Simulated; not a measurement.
# Ac_i (6-fold void) in AcCl3 (P6_3/m), charge +1, part 2 of 2

Aim: the structure, spin and electronic states of Ac_i (6-fold void) in AcCl3 (P6_3/m) with charge +1. The model is a cell of 48 host atoms with 1 Ac put in.

Plane-wave PAW DFT, PBEsol; relaxation and single points of a defect supercell at fixed charge in a uniform background.

So far: Set-up; Relaxing the atoms, PBEsol.

## (3) Single point

Level of this step: plane-wave PAW DFT, PBEsol; single point of a charged defect supercell on the structure relaxed with PBEsol.

This run also reports how far each state near the gap is spread, and the spin density at the nuclei.

Contents of qp1_M2.point/input.yaml:

```yaml
crystal:
  checkpoint: "../qp1_M2.relax.run"
  host: checkpoint
total_charge: 1
basis:
  ecutwfc: 420
  xc_grid: 2
hamiltonian:
  xc: pbesol
kpoints:
  mp_grid: { grid: [1, 1, 1], shift: [0.25, 0.25, 0.25] }
magnetization:
  spin_polarized: true
  initial_magnetization: 2
  spin_locking: { lock_magnetization: hard }
scf:
  occupations: { method: fixed }
  max_iter: 80
output:
  forces: true
  eigenvalues: true
  charged_corrections:
    epsilon: [3.43, 3.43, 3.72]
    static_epsilon: [7.27, 7.27, 9.66]
    defect_position: [0.0, 0.0, 0.25]
  eigenstates: { localisation: true }
  populations: true
  efg: {}
  band_densities: [{ bands: [v1, v1] }, { bands: [c1, c1] }]
  write_density: true
  write_potential: true
  volumetric_format: npy
checkpoint:
  read: "../qp1_M2.relax.run"
  write: "../qp1_M2.point.run"
  compress: false
  write_wavefunctions: false
  write_every: 100000
```

Run with:

```
dft run input.yaml --threads 4 --pin off --max-ram 7536MiB --backend cpu --events-out ev --progress --plain --runs-dir out
```

Numbers of over 12 decimals in the logs are rounded to 6 here.

The log of the run:

```text
[...]
crystal.checkpoint: the structure is that of <dir>, a `relax` run, at its step 5: its result, under pbesol at a charge of 1 e; 49 atoms read, 0 with a starting moment; crystal.structure_sha256 for this input is
Ac: projections on atomic orbitals take those of the free atom [Xe 4f14] 5d10 5f0 6s2 6p6 6d1 7s2, of charge +0.00 (hamiltonian.pseudopotentials.projection_atoms); [...]
Ac: output.efg is read without spin–orbit coupling, which moves field gradients at and beside such atoms by some per cent and up to a factor of two; PAW files take it under magnetization.noncollinear and magnetization.spin_orbit
[...]
Crystal: 49 atoms, lattice volume = 1350.985 Å³
Basis set: ecut = 420 eV, 26359 PW (Γ), exchange–correlation on 200×200×144 points (8 copies of the dense FFT grid, shifted against one another)
Bands: 316, of which v1, the nominal top of the filled ones, is band 262 counted from 1 (261 counted from 0)
Symmetry: 1 space group operations
[...]
k-points: 1
[...]
Stability of the state it starts from, as read at its close in the collinear treatment: not read negative (Ritz values of 1 − χ₀K, real part plus size of imaginary part, from 1.0 to 1.5, by its mixing steps under no symmetry); [...]
Starting moments: Σ|m| = 2 μB on 49 of 49 sites; this step starts from the density that it was given
[...]
SCF iter   1: F=—  HF=-244475.837633 eV  |F-HF|=—  |Δ(HF+E_count)|=         —  Δρ=6.51e-7 (↑6.51e-7 ↓5.99e-7)  dr2=2.26e-8  dr2_m=3.43e-10  M=2.000 μB ∫|m|=2.126 μB  β_m=0.30  ethr=1.36e-11  ⟨swp⟩=3.5  Hψ=1573  notcnv=0
[...]
SCF iter   2: F=-244475.837633 eV  HF=-244475.837633 eV  |F-HF|=2.02e-7  |Δ(HF+E_count)|=   1.13e-7  Δρ=4.35e-7 (↑4.35e-7 ↓3.96e-7)  dr2=9.81e-9  dr2_m=1.89e-10  M=2.000 μB ∫|m|=2.126 μB  ethr=4.32e-12  ⟨swp⟩=8.0  Hψ=3303  notcnv=0
SCF 1 converged in 2 iterations: F = -244475.837633 eV  dr2 = 9.81e-9
[...]
SCF converged after 2 iterations
[...]
Magnetization: 2.0000 μB (263.0000 up, 261.0000 down)
Absolute magnetization: 2.1206 μB (∫|ρ↑−ρ↓|, with the PAW one-centre terms)
[...]
Per-site moments (μB) at R_I (Å): [(0.023776, 1.228826), (0.021427, 1.228700), (0.026309, 1.228227), [... 46 left out ...]
Free energy (F): -244475.837633 eV
[...]
Internal energy: -244475.837633 eV  (E = F + TS)
E sigma→0 (E₀):  -244475.837633 eV
Fermi energy:    9.904307 (↑ 9.904307, ↓ 5.365148) eV
[...]
--- Forces (eV/Å), atoms counted from 1 ---
  atom   1  Ac    -0.00735676    -0.00030322     0.00319617
  atom   2  Ac     0.00018630     0.00004009     0.00380890
  [... 6 atoms left out ...]
  atom   9  Cl     0.01676784     0.00450611    -0.01525440
  [... 2 atoms left out ...]
  atom  12  Cl    -0.00401998     0.01801077     0.01054063
  atom  13  Cl     0.00721548    -0.00888842    -0.00295393
  [... 2 atoms left out ...]
  atom  16  Cl     0.00923704    -0.00937219    -0.01577690
  [... 2 atoms left out ...]
  atom  19  Cl    -0.00846108     0.01108729    -0.00755204
  [... 4 atoms left out ...]
  atom  24  Cl     0.01063801    -0.00184953     0.01701153
  [... 8 atoms left out ...]
  atom  33  Cl     0.00228281    -0.00127566     0.00639191
  [... 2 atoms left out ...]
  atom  36  Cl     0.00029927     0.00225663    -0.00215752
  [... 6 atoms left out ...]
  atom  43  Cl    -0.00499987     0.00643062     0.00811172
  [... 5 atoms left out ...]
  atom  49  Ac     0.01792579     0.00330198    -0.00978285
  max |Σ_I F_I| component: 5.09e-5 eV/Å
--- PAW observables at the nuclei: V_zz in 10²¹ V/m², potentials from the cell's mean, atoms counted from 1 ---
  [... 16 lines on atoms farther from the defect left out ...]
  atom   9  Cl V_zz =    +2.322694   η = 0.9830   by run symmetry: allowed
            electrostatic potential = -1776.719491 V   contact ρ = 24016.862041 e/Å³   contact ρ_s (e/Å³): all electrons -0.053346, valence -0.046314
  [... 4 lines on atoms farther from the defect left out ...]
  atom  12  Cl V_zz =    +2.258030   η = 0.9794   by run symmetry: allowed
[...]
atom  13  Cl V_zz =    +2.322640   η = 0.9897   by run symmetry: allowed
[...]
atom  16  Cl V_zz =    +2.339676   η = 0.9033   by run symmetry: allowed
[...]
atom  19  Cl V_zz =    -2.325495   η = 0.9734   by run symmetry: allowed
[...]
atom  24  Cl V_zz =    -2.338141   η = 0.9985   by run symmetry: allowed
[...]
atom  33  Cl V_zz =    -3.265740   η = 0.5023   by run symmetry: allowed
[...]
atom  36  Cl V_zz =    -3.252035   η = 0.4962   by run symmetry: allowed
[...]
atom  43  Cl V_zz =    -3.296633   η = 0.4806   by run symmetry: allowed
[...]
atom  49  Ac V_zz =   +34.322319   η = 0.0047   by run symmetry: allowed
[...]
F Makov-Payne    = n/a  (the rows are of the electrons' constant alone; dft place-levels tells what screens the charge)
[...]
--- Band table (eV) ---
[...]
--- Löwdin populations: 49 sites ---
  site symbol       q [e]    m [muB]
     0     Ac     20.6193     0.0878
     1     Ac     20.6157     0.0798
  [... 6 atoms left out ...]
     8     Cl      6.9971     0.0026
  [... 2 atoms left out ...]
    11     Cl      7.0003     0.0015
    12     Cl      7.0023     0.0024
  [... 2 atoms left out ...]
    15     Cl      6.9975     0.0016
  [... 2 atoms left out ...]
    18     Cl      7.0022     0.0025
  [... 4 atoms left out ...]
    23     Cl      6.9979     0.0027
  [... 8 atoms left out ...]
    32     Cl      7.1108     0.0012
  [... 2 atoms left out ...]
    35     Cl      7.1138     0.0021
  [... 6 atoms left out ...]
    42     Cl      7.1111     0.0014
  [... 5 atoms left out ...]
    48     Ac     20.9076     1.1385
  spilling = 0.001757 (of n_electrons = 524.000000)
--- Band densities, each state counted as filled ---
  window                                       electrons  max residual (eV)  cut levels
  bands: [v1, v1]                    1.000000 + 1.000000             2.4e-5           0
  bands: [c1, c1]                    1.000000 + 1.000000             2.3e-5           0
```

The job ended after 46 s (4 threads of Arm Neoverse V2, shared host; peak memory 5.1 GiB; 2.9 min of CPU time).

States next to the filling edge at the first k-point, on the run's own zero (eigenstates.tsv). The participation number counts the atoms that a state is spread over, of 49; bands count from 0.

| spin | band | energy (eV) | occupation | participation | largest share on | share |
| --- | --- | --- | --- | --- | --- | --- |
| down | 255 | 5.243 | 1.00 | 27.7 | Cl7 | 0.07 |
| down | 256 | 5.260 | 1.00 | 28.2 | Cl17 | 0.06 |
| down | 257 | 5.282 | 1.00 | 31.4 | Cl33 | 0.06 |
| down | 258 | 5.295 | 1.00 | 30.4 | Cl40 | 0.06 |
| down | 259 | 5.338 | 1.00 | 32.1 | Cl11 | 0.05 |
| down | 260 | 5.365 | 1.00 | 24.7 | Cl20 | 0.09 |
| down | 261 | 10.424 | 0.00 | 14.3 | Ac49 | 0.21 |
| down | 262 | 10.476 | 0.00 | 14.4 | Ac49 | 0.21 |
| down | 263 | 10.671 | 0.00 | 28.9 | Ac49 | 0.12 |
| down | 264 | 10.787 | 0.00 | 22.2 | Ac49 | 0.16 |
| down | 265 | 10.888 | 0.00 | 33.3 | Ac4 | 0.06 |
| up | 257 | 5.276 | 1.00 | 30.9 | Cl33 | 0.06 |
| up | 258 | 5.289 | 1.00 | 30.3 | Cl40 | 0.06 |
| up | 259 | 5.335 | 1.00 | 32.0 | Cl11 | 0.05 |
| up | 260 | 5.362 | 1.00 | 24.7 | Cl20 | 0.09 |
| up | 261 | 9.859 | 1.00 | 7.9 | Ac49 | 0.32 |
| up | 262 | 9.904 | 1.00 | 7.5 | Ac49 | 0.33 |
| up | 263 | 10.501 | 0.00 | 9.3 | Ac49 | 0.30 |
| up | 264 | 10.647 | 0.00 | 20.2 | Ac49 | 0.18 |
| up | 265 | 10.770 | 0.00 | 32.0 | Ac1 | 0.06 |
| up | 266 | 10.832 | 0.00 | 36.7 | Ac26 | 0.05 |
| up | 267 | 10.860 | 0.00 | 35.0 | Ac49 | 0.05 |

Under PBEsol at one point at (¼, ¼, ¼), the highest filled state is spin up, spread over 7 of 49 atoms, and the lowest empty one, 0.52 eV above it, is spin down, spread over 14 of 49 atoms.

Löwdin populations of the atoms near the centre, and their excess over far atoms of the same element, which can also hold differences between inequivalent host sites (the log counts sites from 0):

| atom | distance from the centre (Å) | electrons | excess |
| --- | --- | --- | --- |
| Ac49 | 0.02 | 20.908 | 0.316 |
| Cl13 | 2.96 | 7.002 | -0.088 |
| Cl12 | 2.96 | 7.000 | -0.090 |
| Cl19 | 2.96 | 7.002 | -0.088 |
| Cl24 | 2.97 | 6.998 | -0.093 |
| Cl9 | 2.97 | 6.997 | -0.094 |
| Cl16 | 2.98 | 6.997 | -0.093 |
| Cl36 | 4.29 | 7.114 | 0.023 |

The largest moments in the atoms' spheres: Ac49 0.28, Ac3 0.03, Cl16 0.03, Cl24 0.03, Cl9 0.03, Cl12 0.03 μB.

Isotropic hyperfine couplings from the contact spin densities (Fermi contact term with core polarisation, no dipolar part), the largest:

| atom | isotope | distance from the centre (Å) | contact spin density (e/Å³) | A (MHz) |
| --- | --- | --- | --- | --- |
| Ac49 | 227Ac | 0.02 | -6.79 | -293.9 |
| Ac27 | 227Ac | 5.58 | 0.936 | 40.5 |
| Ac29 | 227Ac | 5.59 | 0.923 | 40.0 |
| Ac25 | 227Ac | 5.59 | 0.850 | 36.8 |
| Ac30 | 227Ac | 5.59 | 0.828 | 35.8 |
| Ac28 | 227Ac | 5.58 | 0.801 | 34.7 |
| Ac26 | 227Ac | 5.58 | 0.782 | 33.9 |
| Ac4 | 227Ac | 4.58 | 0.224 | 9.7 |
| Ac1 | 227Ac | 4.57 | 0.208 | 9.0 |
| Ac6 | 227Ac | 4.58 | 0.149 | 6.5 |

Spin density in the ac plane at fractional y = 1.000, through the centre, with atoms of Ac within 0.45 Å of it.

Values in units of 1e-2 e/Å³, 13 rows by 16 columns, each cell a mean:
```
0.0 0.0 0.0 0.2 0.2 0.1 0.1 0.0 0.0 0.0 0.1 0.1 0.0 0.0 0.1 0.0
0.0 0.0 0.0 0.1 0.1 0.2 0.1 0.0 0.0 0.0 0.0 0.0 0.0 0.0 0.0 0.0
0.0 0.0 0.0 0.1 0.1 0.1 0.1 0.0 0.0 0.0 0.1 0.0 0.0 0.0 0.0 0.0
0.0 0.0 0.0 0.0 0.0 0.1 0.1 0.0 0.0 0.1 0.1 0.1 0.1 0.0 0.0 0.0
0.0 0.0 0.0 0.0 0.0 0.0 0.0 0.0 0.0 0.1 0.2 0.1 0.1 0.1 0.0 0.0
0.0 0.0 0.0 0.0 0.1 0.1 0.0 0.0 0.0 0.1 0.1 0.1 0.2 0.1 0.0 0.0
0.1 0.5 0.4 0.1 0.1 0.1 0.1 0.0 0.0 0.0 0.1 0.3 0.2 0.0 0.1 0.1
0.8 2.5 1.6 1.0 0.5 0.5 0.3 0.1 0.0 0.0 0.1 0.4 0.2 0.1 0.8 0.6
1.5 5.9 2.6 1.3 0.6 0.3 0.2 0.1 0.0 0.0 0.2 0.4 0.1 0.3 1.2 0.6
3.6 2.8 1.5 0.4 0.1 0.2 0.1 0.0 0.0 0.0 0.2 0.2 0.2 1.0 2.3 2.0
0.2 1.4 0.6 0.0 0.4 0.2 0.0 0.0 0.0 0.1 0.1 0.3 1.1 2.2 5.6 3.3
0.4 1.1 0.3 0.1 0.4 0.2 0.0 0.0 0.0 0.1 0.9 0.4 1.2 1.7 3.1 1.7
0.1 0.2 0.1 0.1 0.3 0.2 0.0 0.0 0.0 0.1 0.1 0.1 0.2 0.5 0.7 0.3
```
Columns run along a (13.2 Å), rows up along c (9.0 Å). Atoms in or near the plane, at fractional coordinates: Ac at (0.34, 0.38), Ac at (0.66, 0.12), Ac at (0.33, 0.87), Ac at (0.67, 0.63), Ac at (0.00, 0.25).

Electrostatic potential energy in the ac plane at fractional y = 1.000, through the centre, with atoms of Ac within 0.45 Å of it. With pseudopotentials it is smooth inside the atoms' cores, unlike the true potential.

Ten even steps from '0' (-116 eV) to '9' (13 eV), each cell a mean:
```
9999999999876688999999999999999999999
9999999998611058999999999999999999999
9999999998419527999999999999988999999
9999999998416327999999999999998999999
9999999998731268999999999999999999999
9999999999887789999999988889999999999
9999999999999999999999865578999999999
9999999999999999999998702137999999999
9999999899999999999998519707899999999
9999999899999999999998604317999999999
9999999999999999999999852368999999999
9999999999988899999999988889999999999
9999999999865578999999999999999999999
9999999998611048999999999999999999999
8899999998419617899999999999988999998
5789999998515227999999999999999999876
2168999999752378999999999999999999840
9148999999887889999999988899999999716
5058999999999999999999875678999999723
2579999999999999999998712137999999863
7889999899999999999998519607899999988
9999999899999999999998606417999999999
9999999999999999999999741268999999999
9999999999988899999999887789999999999
```
Columns run along a (13.2 Å; values clipped at the 3rd and 97th percentile), rows up along c (9.0 Å). Atoms in or near the plane, at fractional coordinates: Ac at (0.34, 0.38), Ac at (0.66, 0.12), Ac at (0.33, 0.87), Ac at (0.67, 0.63), Ac at (0.00, 0.25).

Valence density in the ac plane at fractional y = 1.000, through the centre, with atoms of Ac within 0.45 Å of it. It is the smooth field of the valence electrons, not physical close to the nuclei.

Ten steps, logarithmic in the rise over the least value, from '0' (0 e/Å³) to '9' (20 e/Å³), each cell a mean:
```
0000000011244431100111112111122110000
0000000012467753111111101111233210000
1000000012589863211111111011233311000
0000000012578863111111100011233210000
0000000012357642111111111111222210000
0000001111233321100111122221111100000
0000011211111111111011245542110000000
0000112322110011111112468763100000000
0000123332100111111112489974210000000
0000123332101011111112478863100000000
0000012221111111111111346542100000000
0000011111122211110011123321111000000
0000000011345432101111111111122110000
0000000012468753111111110011233210000
2211000002589864211111110011233211112
4431100012478863111111110011233211234
8642100011356542111111111111122111357
9852101111223321100111122211111112468
8742111111111111111011244432100011368
6532122221100011111112467753100001246
3321123332100011221112489874210000123
1100123332100011111112478864210000011
0000012221110111111111356642100000000
0000001111111211110001233321111000000
```
Columns run along a (13.2 Å), rows up along c (9.0 Å). Atoms in or near the plane, at fractional coordinates: Ac at (0.34, 0.38), Ac at (0.66, 0.12), Ac at (0.33, 0.87), Ac at (0.67, 0.63), Ac at (0.00, 0.25).

From the caveats of place-levels on the PBEsol run of this state at one point at (¼, ¼, ¼), each cut to its opening words:

- charge +1 (2 μB): it parts from the run at its places by a charge that spreads by about 2.5 Å along one vector (2 Å or more is wide), by the spins about the atoms, where the [...]
- charge +1 (2 μB): its alignment with the host at atomic sites is doubtful: the mean over the far sites moves by +0.0689 eV from their farther parts to their nearer, more than [...]
- charge +1 (2 μB): its displacements don't fall off away from the defect: farther atoms stand 0.054 Å off the host's places

## (4) Summary of results

```
charge                                                                 : +1
total moment                                                           : 2.00 μB, locked in the input
energy gained in the first finished relaxation of this state as set up : 0.55 eV, from the start as set up
largest displacement from the places given at the start                : 0.06 Å
neighbours of Ac49                                                     : Cl 2.96, Cl 2.96, Cl 2.96, Cl 2.97, Cl 2.97, Cl 2.97 Å
correction by place-levels, image charge and alignment (PBEsol)        : 0.77 eV
highest filled state at the first k-point                              : spin up, spread over 7 of 49 atoms
lowest empty state at the first k-point                                : 0.52 eV above it, spin down, spread over 14 of 49 atoms
largest contact hyperfine coupling                                     : -294 MHz (227Ac, Ac49)
```

What this shows: At charge +1 the cell relaxes by 0.55 eV from its start (a figure that depends in part on that start) in its first finished relaxation; after the last one (PBEsol) atoms stand up to 0.06 Å from the places given at the start; at the first k-point the highest filled state is spread over 7 of 49 atoms and the lowest empty one lies 0.52 eV above it. place-levels (PBEsol) holds charge +1 at 2 μB (lowest) and 0 μB (0.22 eV over the lowest), and puts (+2/+1) at 3.90 eV (no change of the lowest state) and (+1/0) at 4.64 eV above the valence top, with a gap of 4.94 eV. The energy fell by 0.553 eV from the randomly displaced start; against the sites as typed, Ac4 ends farthest off, by 0.06 Å, once the mean shift is taken out. Against a neutral run at the same places, place-levels reads the difference in charge as wide (2.49 Å where it is widest against the cell, wide from 1.98 Å); the carrier so read can be that of either run. Limits: one k-point off the zone centre stands for the whole zone; the images are only 9.0 Å apart; PBEsol makes the gap too small and tends to spread out bound carriers; spin–orbit coupling, which can matter with heavy atoms, is left out.

[Logs are printed without paths, hosts, clocks, repeated set-up lines and the standing remarks that a program may print on its own settings, such as how far it seeks lower states.]

[Hosts, paths, dates, database ids (printed as entryN), source tags and the programs' standing remarks are cut or masked in the printed files.]

[A defect's name tells the site on which it was built; relaxed atoms can leave that site.]

[For some hosts the program warned that the k-mesh of the response run may be too coarse for force constants and the static dielectric constant; such warnings are not shown here.]
